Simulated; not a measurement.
# Optical response of a layer of NbVTe2N2 (model structure)

Wanted: the polarisability per area and the absorbance of a NbVTe2N2 (model structure) sheet. The cell was made here by substitution or stacking, whether or not such a phase is known.

Main program and level: unnamed code; DFT, PBE+U, plane-wave PAW, default files, scalar-relativistic, independent-particle optical response without local fields.

### Step 1. The starting structure

The cell holds 6 atoms: 2 Te, 1 Nb, 1 V and 2 N. Cell: a = 3.537 Å, b = 3.537 Å, c = 35.155 Å, α = 90.0°, β = 90.0°, γ = 90.0°. The Nb of the upper face replaced by V in a single layer of NbTeN. Vacuum lies along c. The height across the vacuum is the one that the program set for its solve, not the one typed.

Structure file:

```cif
data_structure
_symmetry_space_group_name_H-M 'P 1'
_symmetry_Int_Tables_number 1
_cell_length_a 3.5367
_cell_length_b 3.5367
_cell_length_c 35.1550
_cell_angle_alpha 90.000
_cell_angle_beta 90.000
_cell_angle_gamma 90.000
_cell_volume 439.73
loop_
_atom_site_label
_atom_site_type_symbol
_atom_site_fract_x
_atom_site_fract_y
_atom_site_fract_z
_atom_site_occupancy
Te1 Te 0.00000 0.00000 0.22865 1
Te2 Te 0.50000 0.50000 0.39015 1
Nb3 Nb 0.50000 0.50000 0.27875 1
V4 V 0.00000 0.00000 0.34004 1
N5 N 0.50000 0.00000 0.30940 1
N6 N 0.00000 0.50000 0.30940 1
```

### Step 2. Relaxation

The structure was built or cut out here, so it is relaxed before any spectrum is computed.

This step: DFT, PBE+U, plane-wave PAW, default files, scalar-relativistic, relaxation.

File input.yaml:

```yaml
crystal:
  lattice:
    - [3.53670691, 0.0, 0.0]
    - [0.0, 3.53670691, 0.0]
    - [0.0, 0.0, 21.753876]
  atoms:
    - { symbol: Te, position: [0.0, 0.0, 0.36950561] }
    - { symbol: Te, position: [0.5, 0.5, 0.63049439] }
    - { symbol: Nb, position: [0.5, 0.5, 0.45047567] }
    - { symbol: V, position: [0.0, 0.0, 0.54952433], spin: 2.0 }
    - { symbol: "N", position: [0.5, 0.0, 0.5] }
    - { symbol: "N", position: [0.0, 0.5, 0.5] }
  periodic: [true, true, false]
magnetization:
  spin_polarized: true
kpoints:
  mp_grid: { grid: [8, 8, 1] }
scf:
  occupations: { method: fermi_dirac, width: 0.05 }
hamiltonian:
  xc: pbe
  pseudopotentials: { kind: paw }
  hubbard: [{ species: V, l: d, u_eff: 3.25 }]
output:
  forces: true
  stress: true
relax:
  f_tol: 0.02
  max_steps: 50
  cell: {}
```

Launch:

```sh
> dft run input.yaml --threads 4 --pin off --max-ram 8192MiB --backend cpu --events-out ev --progress --plain --runs-dir out
```

Numbers of over 12 decimals in the logs are rounded to 6 here.

Log:

```text
Warning: crystal.periodic: the lattice vector that does not repeat stood 0.000° off the slab's normal, 21.754 Å along it as the deck builds it. The run solves the slab on a vector along the normal, 35.155 Å long, with every atom where it was (on the deck's vector they left 16.08 Å outside them, and the widest stretch free of ions among them is 1.76 Å). A fractional position that the run reports is one of the run's ce [...]
crystal.periodic: the lattice vector that does not repeat stood 0.000° off the slab's normal, 21.754 Å along it as the deck builds it. The run solves the slab on a vector along the normal, 35.155 Å long, with every atom where it was (on the deck's vector they left 16.08 Å outside them, and the widest stretch free of ions among them is 1.76 Å). A fractional position that the run reports is one of the run's cell, which [...]
Te: projections on atomic orbitals take those of the free atom [Kr] 4d10 5s2 5p4, of charge +0.00 (hamiltonian.pseudopotentials.projection_atoms); the dataset's partial waves leave at most 7.8e-6 of an orbital's norm unspanned inside its sphere
Nb: projections on atomic orbitals take those of the free atom [Ar 3d10] 4s2 4p6 4d4 5s1, of charge +0.00 (hamiltonian.pseudopotentials.projection_atoms); the dataset's partial waves leave at most 4.9e-6 of an orbital's norm unspanned inside its sphere
V: projections on atomic orbitals take those of the free atom [Ne] 3s2 3p6 3d3 4s2, of charge +0.00 (hamiltonian.pseudopotentials.projection_atoms); the dataset's partial waves leave at most 5.8e-7 of an orbital's norm unspanned inside its sphere
N: projections on atomic orbitals take those of the free atom [He] 2s2 2p3, of charge +0.00 (hamiltonian.pseudopotentials.projection_atoms); the dataset's partial waves leave at most 9.3e-9 of an orbital's norm unspanned inside its sphere
Engine: dft, aarch64-unknown-linux-gnu
Pseudopotentials: kind: paw
Pseudopotential: Te, paw, valence charge 16, recommended cutoff 420 eV (normal), Te.paw
Pseudopotential: Nb, paw, valence charge 13, recommended cutoff 420 eV (normal), Nb.paw
Pseudopotential: V, paw, valence charge 13, recommended cutoff 420 eV (normal), V.paw
Pseudopotential: N, paw, valence charge 5, recommended cutoff 420 eV (normal), N.paw
Functional definition: PBE
  parameter kappa = 0.804
  parameter beta = 0.066725
  exchange = pbe_x(kappa = kappa, mu = beta*pi^2/3)
  correlation = pbe_c(beta = beta)
Crystal: 6 atoms, lattice volume = 439.730 Å³
Basis set: ecut = 420 eV, 8585 PW (Γ), exchange–correlation on 48×48×480 points (8 copies of the dense FFT grid, shifted against one another)
Bands: 42, of which v1, the nominal top of the filled ones, is band 34 counted from 1 (33 counted from 0)
Symmetry: 8 space group operations
Space group: P4mm (ITA 99), of the structure as read, at distance tolerance 7.6e-5 Å
Magnetic group: BNS 99.163 (UNI 823), of the structure as read, at distance tolerance 7.6e-5 Å
k-points: 15 of 64
Non-local potential: Te, projectors of the file, l = 0: 2, l = 1: 2, l = 2: 2, l = 3: 2
Non-local potential: Nb, projectors of the file, l = 0: 3, l = 1: 2, l = 2: 2, l = 3: 1
Non-local potential: V, projectors of the file, l = 0: 3, l = 1: 2, l = 2: 3, l = 3: 1
Non-local potential: N, projectors of the file, l = 0: 2, l = 1: 2, l = 2: 1
PAW form: soft (Blöchl's): semilocal exchange-correlation on the pseudo side does not see the compensation charge
PAW one-centre angular grid: Te, 590 points (default); XC on 64 Gauss nodes
PAW one-centre angular grid: Nb, 590 points (default); XC on 64 Gauss nodes
PAW one-centre angular grid: V, 590 points (default); XC on 64 Gauss nodes
PAW one-centre angular grid: N, 110 points (default); XC on 64 Gauss nodes
Initial density: superposition of atomic densities (neutral atoms: chi_scale 0, normalization atom)
Starting moments: Σ|m| = 2 μB on 1 of 6 sites
Initial wavefunctions: pseudopotential atomic-orbital guess
Functional: x = pbe(κ = 0.804, μ = 0.219515), c = pbe(β = 0.066725)
SCF iter   1: F=—  HF=-22200.962386 eV  |F-HF|=—  |Δ(HF+E_count)|=         —  Δρ=3.98e-2 (↑3.77e-2 ↓3.98e-2)  dr2=4.62e1  dr2_m=1.05e-1  M=1.693 μB ∫|m|=2.418 μB  β_m=1.00  ethr=3.10e-3  ⟨swp⟩=13.6  Hψ=7993  notcnv=0
preconditioner: auto → none  [metal: Δε(μ)=0.054 eV  Ē_g=9.064 eV  σ=0.050 eV  W_gap=0.27  n_scr=66 (ndim 8)  ℏωp=10.0 eV  f_vac=0.723  D(μ)=2.18/eV (n_scr^D=10)  sad-step TF]
SCF iter   2: F=—  HF=-22193.488301 eV  |F-HF|=—  |Δ(HF+E_count)|=    7.47e0  Δρ=1.60e-2 (↑1.60e-2 ↓1.48e-2)  dr2=1.39e1  dr2_m=1.05e-1  M=1.775 μB ∫|m|=2.955 μB  β_m=1.00  ethr=3.10e-3  ⟨swp⟩=4.1  Hψ=3107  notcnv=0  defer=33
SCF iter   3: F=—  HF=-22197.859713 eV  |F-HF|=—  |Δ(HF+E_count)|=    4.37e0  Δρ=5.68e-2 (↑5.68e-2 ↓1.99e-2)  dr2=8.54e1  dr2_m=2.44e0  M=0.421 μB ∫|m|=0.913 μB  β_m=0.30  ethr=3.10e-3  ⟨swp⟩=6.4  Hψ=3636  notcnv=0  defer=46
SCF iter   4: F=—  HF=-22193.044439 eV  |F-HF|=—  |Δ(HF+E_count)|=    4.82e0  Δρ=1.27e-2 (↑1.27e-2 ↓9.46e-3)  dr2=4.03e1  dr2_m=5.47e-2  M=1.427 μB ∫|m|=2.617 μB  β_m=1.00  ethr=3.10e-3  ⟨swp⟩=4.9  Hψ=3465  notcnv=0  defer=41
SCF iter   5: F=—  HF=-22192.022385 eV  |F-HF|=—  |Δ(HF+E_count)|=    1.02e0  Δρ=7.04e-3 (↑7.04e-3 ↓6.44e-3)  dr2=5.10e0  dr2_m=7.10e-3  M=1.616 μB ∫|m|=2.627 μB  β_m=1.00  ethr=3.10e-3  ⟨swp⟩=4.4  Hψ=2637  notcnv=0  defer=39
SCF iter   6: F=—  HF=-22191.906086 eV  |F-HF|=—  |Δ(HF+E_count)|=   1.16e-1  Δρ=4.58e-3 (↑4.58e-3 ↓2.82e-3)  dr2=5.02e-1  dr2_m=1.10e-2  M=1.531 μB ∫|m|=2.570 μB  β_m=0.30  ethr=3.10e-3  ⟨swp⟩=3.2  Hψ=2065  notcnv=0  defer=41
SCF iter   7: F=—  HF=-22191.900331 eV  |F-HF|=—  |Δ(HF+E_count)|=   5.75e-3  Δρ=1.79e-3 (↑1.79e-3 ↓1.33e-3)  dr2=8.31e-2  dr2_m=1.50e-3  M=1.539 μB ∫|m|=2.616 μB  β_m=1.00  ethr=7.38e-4  ⟨swp⟩=3.7  Hψ=2264  notcnv=0  defer=45
SCF iter   8: F=—  HF=-22191.926642 eV  |F-HF|=—  |Δ(HF+E_count)|=   2.63e-2  Δρ=9.55e-4 (↑9.55e-4 ↓7.48e-4)  dr2=5.45e-2  dr2_m=9.18e-4  M=1.471 μB ∫|m|=2.597 μB  β_m=0.30  ethr=1.22e-4  ⟨swp⟩=3.2  Hψ=2249  notcnv=0  defer=47
SCF iter   9: F=—  HF=-22191.941492 eV  |F-HF|=—  |Δ(HF+E_count)|=   1.49e-2  Δρ=6.90e-4 (↑6.90e-4 ↓3.65e-4)  dr2=5.01e-3  dr2_m=4.03e-4  M=1.492 μB ∫|m|=2.599 μB  β_m=1.00  ethr=8.02e-5  ⟨swp⟩=2.4  Hψ=1645  notcnv=0  defer=47
SCF iter  10: F=—  HF=-22191.951832 eV  |F-HF|=—  |Δ(HF+E_count)|=   1.03e-2  Δρ=4.04e-4 (↑4.04e-4 ↓3.32e-4)  dr2=2.13e-3  dr2_m=8.79e-5  M=1.482 μB ∫|m|=2.591 μB  β_m=0.30  ethr=7.37e-6  ⟨swp⟩=3.0  Hψ=2243  notcnv=0  defer=48
[...]
SCF iter   1: F=—  HF=-22201.198668 eV  |F-HF|=—  |Δ(HF+E_count)|=         —  Δρ=3.99e-2 (↑3.85e-2 ↓3.99e-2)  dr2=4.88e1  dr2_m=1.98e-1  M=2.284 μB ∫|m|=2.811 μB  β_m=1.00  ethr=3.10e-3  ⟨swp⟩=14.1  Hψ=7897  notcnv=0
preconditioner: auto → none  [metal: Δε(μ)=0.008 eV  Ē_g=8.424 eV  σ=0.050 eV  W_gap=0.04  n_scr=66 (ndim 8)  ℏωp=9.8 eV  f_vac=0.712  D(μ)=6.06/eV (n_scr^D=16)  sad-step TF]
[...]
Mixer restart at iter 11: flushing history
spin-set hold released at iteration 11 (site moments contracting): the magnetisation degrees of freedom join the quasi-Newton model from the next iteration; the mixer history was flushed
SCF iter  12: F=—  HF=-22192.298461 eV  |F-HF|=—  |Δ(HF+E_count)|=   1.43e-2  Δρ=1.65e-3 (↑1.65e-3 ↓9.28e-4)  dr2=3.65e-1  dr2_m=1.76e-3  M=1.783 μB ∫|m|=2.643 μB  β_m=0.10  ethr=2.31e-6  ⟨swp⟩=3.6  Hψ=3005  notcnv=0  defer=44  recentre
[...]
SCF iter  15: F=—  HF=-22192.288943 eV  |F-HF|=—  |Δ(HF+E_count)|=   1.73e-3  Δρ=3.96e-4 (↑3.96e-4 ↓3.22e-4)  dr2=9.49e-5  dr2_m=4.82e-4  M=1.707 μB ∫|m|=2.601 μB  β_m=0.02  ethr=1.16e-6  ⟨swp⟩=2.6  Hψ=1775  notcnv=0  defer=46
SCF iter  16: F=—  HF=-22192.294071 eV  |F-HF|=—  |Δ(HF+E_count)|=   5.13e-3  Δρ=4.51e-4 (↑4.51e-4 ↓2.49e-4)  dr2=8.17e-4  dr2_m=4.69e-4  M=1.720 μB ∫|m|=2.585 μB  β_m=0.05  ethr=1.40e-7  ⟨swp⟩=3.1  Hψ=2751  notcnv=0  defer=46
SCF iter  17: F=—  HF=-22192.300040 eV  |F-HF|=—  |Δ(HF+E_count)|=   5.97e-3  Δρ=5.49e-4 (↑5.49e-4 ↓1.82e-4)  dr2=8.39e-4  dr2_m=4.63e-4  M=1.738 μB ∫|m|=2.550 μB  β_m=0.14  ethr=1.40e-7  ⟨swp⟩=3.6  Hψ=2821  notcnv=0  defer=46
SCF iter  18: F=—  HF=-22192.301193 eV  |F-HF|=—  |Δ(HF+E_count)|=   1.15e-3  Δρ=3.96e-4 (↑3.96e-4 ↓2.09e-4)  dr2=7.37e-4  dr2_m=2.59e-4  M=1.749 μB ∫|m|=2.528 μB  β_m=0.49  ethr=1.40e-7  ⟨swp⟩=3.4  Hψ=2831  notcnv=0  defer=46
SCF iter  19: F=—  HF=-22192.301542 eV  |F-HF|=—  |Δ(HF+E_count)|=   3.49e-4  Δρ=1.60e-4 (↑1.60e-4 ↓9.76e-5)  dr2=2.17e-4  dr2_m=5.31e-5  M=1.756 μB ∫|m|=2.513 μB  β_m=0.46  ethr=1.40e-7  ⟨swp⟩=3.0  Hψ=2771  notcnv=0  defer=46
SCF iter  20: F=—  HF=-22192.301589 eV  |F-HF|=—  |Δ(HF+E_count)|=   4.62e-5  Δρ=9.02e-5 (↑9.02e-5 ↓4.67e-5)  dr2=7.09e-5  dr2_m=1.43e-5  M=1.758 μB ∫|m|=2.506 μB  β_m=0.44  ethr=1.40e-7  ⟨swp⟩=3.0  Hψ=2549  notcnv=0  defer=46
SCF iter  21: F=—  HF=-22192.301596 eV  |F-HF|=—  |Δ(HF+E_count)|=   7.87e-6  Δρ=5.31e-5 (↑3.03e-5 ↓5.31e-5)  dr2=1.25e-5  dr2_m=5.55e-6  M=1.760 μB ∫|m|=2.502 μB  β_m=0.47  ethr=1.04e-7  ⟨swp⟩=2.9  Hψ=2018  notcnv=0  defer=46
SCF iter  22: F=—  HF=-22192.301606 eV  |F-HF|=—  |Δ(HF+E_count)|=   9.25e-6  Δρ=4.84e-5 (↑4.84e-5 ↓2.41e-5)  dr2=2.48e-4  dr2_m=2.92e-6  M=1.760 μB ∫|m|=2.500 μB  β_m=0.35  ethr=1.83e-8  ⟨swp⟩=3.1  Hψ=2246  notcnv=0  defer=46  recentre
SCF iter  23: F=—  HF=-22192.301601 eV  |F-HF|=—  |Δ(HF+E_count)|=   4.59e-6  Δρ=2.72e-5 (↑2.01e-5 ↓2.72e-5)  dr2=1.42e-5  dr2_m=1.59e-6  M=1.762 μB ∫|m|=2.500 μB  β_m=0.36  ethr=1.83e-8  ⟨swp⟩=2.9  Hψ=1973  notcnv=0  defer=46
SCF iter  24: F=—  HF=-22192.301603 eV  |F-HF|=—  |Δ(HF+E_count)|=   1.86e-6  Δρ=9.63e-6 (↑9.63e-6 ↓9.27e-6)  dr2=5.96e-6  dr2_m=2.76e-7  M=1.763 μB ∫|m|=2.498 μB  β_m=0.33  ethr=1.83e-8  ⟨swp⟩=2.6  Hψ=1799  notcnv=0  defer=46
SCF iter  25: F=—  HF=-22192.301603 eV  |F-HF|=—  |Δ(HF+E_count)|=   1.82e-7  Δρ=1.24e-5 (↑1.24e-5 ↓6.30e-6)  dr2=3.12e-6  dr2_m=2.34e-7  M=1.763 μB ∫|m|=2.498 μB  β_m=0.27  ethr=8.77e-9  ⟨swp⟩=2.9  Hψ=1776  notcnv=0  defer=46
SCF iter  26: F=—  HF=-22192.301603 eV  |F-HF|=—  |Δ(HF+E_count)|=   8.18e-8  Δρ=5.26e-6 (↑4.96e-6 ↓5.26e-6)  dr2=3.51e-7  dr2_m=8.61e-8  M=1.763 μB ∫|m|=2.498 μB  β_m=0.50  ethr=4.59e-9  ⟨swp⟩=2.2  Hψ=1662  notcnv=0  defer=46
SCF iter  27: F=—  HF=-22192.301603 eV  |F-HF|=—  |Δ(HF+E_count)|=   1.69e-7  Δρ=4.22e-6 (↑4.22e-6 ↓3.16e-6)  dr2=8.28e-7  dr2_m=3.11e-8  M=1.764 μB ∫|m|=2.498 μB  β_m=0.46  ethr=5.16e-10  ⟨swp⟩=3.0  Hψ=1971  notcnv=0  defer=46
iter 28 did not close the SCF: its close was put off for a magnetic moment that had not settled (scf_convergence_deferred on its scf_iter line)
SCF iter  28: F=-22192.301603 eV  HF=-22192.301603 eV  |F-HF|=6.32e-9  |Δ(HF+E_count)|=   1.01e-8  Δρ=1.60e-6 (↑1.60e-6 ↓1.54e-6)  dr2=8.71e-9  dr2_m=8.41e-9  M=1.764 μB ∫|m|=2.498 μB  β_m=0.51  ethr=1.47e-10  ⟨swp⟩=2.0  Hψ=3689  notcnv=0
SCF iter  29: F=-22192.301603 eV  HF=-22192.301603 eV  |F-HF|=9.17e-9  |Δ(HF+E_count)|=   2.01e-8  Δρ=8.27e-7 (↑6.93e-7 ↓8.27e-7)  dr2=1.31e-8  dr2_m=1.53e-9  M=1.764 μB ∫|m|=2.498 μB  ethr=1.28e-11  ⟨swp⟩=1.9  Hψ=4243  notcnv=0
SCF 1 converged in 29 iterations: F = -22192.301603 eV  dr2 = 1.31e-8
a single-point calculation of the run's input, under the relaxation's own `scf.mixing.negative_modes` where the relaxation goes by `scf.lower_state_search: light` itself or types `scf.max_iter`, was made at the relaxed geometry, from the atoms, in 29 SCF iterations in all. It converged +0.0 meV from the relaxation's final energy, with moments (0.02, -0.15, 0.07, 1.50, -0.08, -0.08 Bohr magnetons, atom by atom), which does not count as lower, and the relaxation's result stands. No further magnetic order was relaxed to its end, and one can end lower (see `relax.adjacent_minimum`).
SCF converged after 10 iterations
Magnetization: 1.7640 μB (34.8820 up, 33.1180 down)
Absolute magnetization: 2.4989 μB (∫|ρ↑−ρ↓|, with the PAW one-centre terms)
Spin contamination: 0.2234 ħ² per cell (⟨S²⟩ above its minimum at these occupations)
Per-site moments (μB) at R_I (Å): [(0.015805, 1.325167), (-0.145804, 1.339000), (0.068486, 0.828313), (1.501187, 0.840251), (-0.077752, 0.828313), (-0.077752, 0.828313)]
Free energy (F): -22192.301603 eV
Harris-Foulkes:  -22192.301603 eV  (|F-HF|=6.18e-11)
Internal energy: -22192.273589 eV  (E = F + TS)
E sigma→0 (E₀):  -22192.287596 eV
Entropy (-TS):   -0.028014 eV (-4.669 meV/atom)
Fermi energy:    -5.184764 eV
--- Per-component energies (eV) ---
  E_band       = -1913.261740
  E_kinetic    = 1350.309694
  E_local      = -214298.187416  (includes V_loc(G=0)·N_el)
  E_nonlocal   = -455.255467
  E_hartree    = 106665.262779
  E_xc         = -672.874170
  E_vxc        = -736.641050  (∫ρ·V_xc dr)
  E_hubbard    = 2.298649  (on-site DFT+U / exact-exchange correction)
  E_vhub       = -1.127755  (the Hubbard potential's part of the band-sum identity)
  E_paw        = -13765.062710  (= ΣΔE_a)
  E_vpaw       = -1102.886229  (= ΣTr[D̂ρ^β])
  E_aug_tail   = 0.000121  (compensation charges beyond the density's cutoff)
  E_ewald      = 98981.234931
  E_smearing   = -0.028014  (= −TS)
  E_closure    = -0.000000  (closes the sum)
  Σ components = -22192.301603   (vs F -22192.301603, Δ=0.00e0)
--- Forces (eV/Å), atoms counted from 1 ---
  atom   1  Te    -0.00000000    -0.00000000    -0.00214298
  atom   2  Te     0.00000000     0.00000000     0.00483552
  atom   3  Nb     0.00000000    -0.00000000     0.00351947
  atom   4  V     -0.00000000    -0.00000000    -0.00519645
  atom   5  N      0.00000000     0.00000000    -0.00050677
  atom   6  N     -0.00000000     0.00000000    -0.00050677
  max |Σ_I F_I| component: 2.02e-6 eV/Å
--- 2D stress c σ (N/m, compression-positive) ---
        0.000238      -0.000000      -0.000000
       -0.000000       0.000238       0.000000
       -0.000000       0.000000       0.000000
  P = ½ c Tr σ = 0.0002 N/m
--- Relaxed structure (5 steps of the walk, 5 accepted, 1 SCFs on fresh bases) ---
  F+E_penalty+E_count = -22192.30160328 eV   max|allowed force component| = 5.197e-3 eV/Å   (the final SCF, on the basis selected at the relaxed cell)
  cell:  # Å, volume = 437.0747 Å³
    - [3.526014, 0.0, 0]
    - [0.0, 3.526014, 0.0]
    - [0, 0.0, 35.155035]
  atoms:
    - { symbol: Te, position: [0, 0.0, 0.223620] }
    - { symbol: Te, position: [0.5, 0.5, 0.396739] }
    - { symbol: Nb, position: [0.5, 0.5, 0.281246] }
    - { symbol: V, position: [0, 0.0, 0.337612] }
    - { symbol: N, position: [0.5, 0.0, 0.308589] }
    - { symbol: N, position: [0, 0.5, 0.308589] }
```

Wall time 2.5 min (4 threads of Arm Neoverse V2, shared host); peak memory 1.3 GiB.

With the open boundary the program solves in a cell lengthened to 35.2 Å along the normal; volumes below are of that cell.

Relaxation path:

```
step  energy less that of the first step (eV)  largest force component (eV/Å)  volume (Å³)
   1                                   0.0000                          2.2916       439.73
   2                                  -0.2986                          0.6431       438.07
   3                                  -0.3273                          0.3342       436.37
   4                                  -0.3321                          0.0241       436.90
   5                                  -0.3321                          0.0054       437.07
  6*                                  -0.3313                          0.0052       437.07
  6*                                  -0.3313                          0.0052       437.07
```

Relaxation steps marked * repeat the geometry before them on a plane-wave basis chosen anew for their cell, so energy and pressure can jump there.

The run keeps the 8 symmetry operations that it works with, so distortions that break them were not tested.

```
cell as run  before  after  change
      a (Å)   3.537  3.526  -0.3 %
      b (Å)   3.537  3.526  -0.3 %
```

The atoms that moved most (Å, along periodic axes as changes of fractional coordinates times the final cell, across vacuum about the mean position):

```
atom     dx     dy      dz  length
 Te2  0.000  0.000   0.232   0.232
 Te1  0.000  0.000  -0.177   0.177
 Nb3  0.000  0.000   0.088   0.088
  V4  0.000  0.000  -0.086   0.086
  N5  0.000  0.000  -0.028   0.028
  N6  0.000  0.000  -0.028   0.028
```

Final coordinates:

```xyz
6
Lattice="3.5260 0.0000 0.0000 0.0000 3.5260 0.0000 0.0000 0.0000 35.1550" Properties=species:S:1:pos:R:3
Te    0.0000    0.0000    7.8614
Te    1.7630    1.7630   13.9474
Nb    1.7630    1.7630    9.8872
V     0.0000    0.0000   11.8688
N     1.7630    0.0000   10.8485
N     0.0000    1.7630   10.8485
```

The relaxation ends with a largest force component of 0.0052 eV/Å.

[end of part 1 of 2]

[Logs are printed without paths, hosts, clocks, repeated set-up lines and the standing remarks that a program may print on its own settings, such as how far it seeks lower states.]

[Hosts, paths, dates, database ids (printed as entryN), source tags and the programs' standing remarks are cut or masked in the printed files.]
